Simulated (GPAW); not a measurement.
# A resonance of the O K edge of TiO2 (Rutile, P4_2/mnm) against bond length

The cell was scaled uniformly, with the atoms at fixed fractional places, and the O K spectrum of atom 3 (2 Ti at 1.95 Å and 1 Ti at 1.98 Å (distorted trigonal planar, site symmetry m2m) at V × 1) was computed each time (GPAW, LDA, full core hole (charged cell), 12-atom cell with 5.5 Å between holes, 6×6×6 k points, dipole transitions, Gaussian full width 0.9 eV up to 4 eV, rising linearly to 3.5 eV at 25 eV). One of the maxima over 12 eV that can be followed through the series is drawn at random; its energy counts from each run's own zero, the lowest empty level, and is refined by a parabola through three grid points.

| volume | nearest distance R (Å) | maximum (eV) |
| --- | --- | --- |
| V × 0.94 | 1.907 | 13.08 |
| V × 0.97 | 1.927 | 12.97 |
| V × 1 | 1.947 | 12.88 |
| V × 1.03 | 1.966 | 12.80 |
| V × 1.06 | 1.985 | ? |

**Question.** A scattering resonance should follow E = a + b/R². Fit this to the given rows and predict the maximum at V × 1.06.

With x = 1/R²: 0.27498, 0.26930, 0.26380 and 0.25872 Å⁻², mean 0.26670; the mean of E is 12.933 eV. Σ(x − x̄)(E − Ē) = 0.002528 and Σ(x − x̄)² = 0.0001474, so b = 17.2 eV Å² and a = 12.933 − 17.2 × 0.26670 = 8.36 eV. The line passes the given rows within 0.01 eV. At R = 1.985 Å, x = 0.25379 and E = 12.71 eV. The run gives 12.74 eV: the extrapolation misses by -0.03 eV, against a total move of 0.34 eV over the series. The offset a shouldn't be read as the rule's energy origin: the zero itself moves with volume. Over so small a range of R any smooth trend fits this form. The holes are only 5.5 Å apart, so the shape is probably not converged with cell size; no larger cell was run here. The mesh is coarse (0.24 Å⁻¹ between points), so small maxima may be mesh ripples.

Measured cost of this study's runs, whether or not they are used above (GPAW, LDA, TiO2, cutoff 500 eV), all on 4 MPI ranks of Arm Neoverse V1, shared host:

| run | atoms | k-mesh | spectrum's k-mesh | empty bands | core hole | wall time |
| --- | --- | --- | --- | --- | --- | --- |
| SCF | 6 | 6×6×8 | – | – | – | 19 s |
| core-level spectrum | 12 | 4×4×4 | 6×6×6 | 97 | FCH | 3.4 min |
| core-level spectrum | 12 | 4×4×4 | 6×6×6 | 93 | FCH | 3.3 min |
| core-level spectrum | 12 | 4×4×4 | 6×6×6 | 95 | FCH | 3.1 min |
| core-level spectrum | 12 | 4×4×4 | 6×6×6 | 99 | FCH | 3.5 min |
| core-level spectrum | 12 | 4×4×4 | 6×6×6 | 102 | FCH | 3.7 min |

[Hosts, paths, dates, database ids (printed as entryN), source tags and the programs' standing remarks are cut or masked in the printed files.]

[Lists of maxima count a maximum above −3 eV only where it reaches 4 % of the highest in the window and stands out from its surroundings by 2 % of it (1.5 % where it reaches 55 %); shoulders and weaker maxima are passed over, and of the rest the first, up to two pre-edge ones and the few strongest are named.]
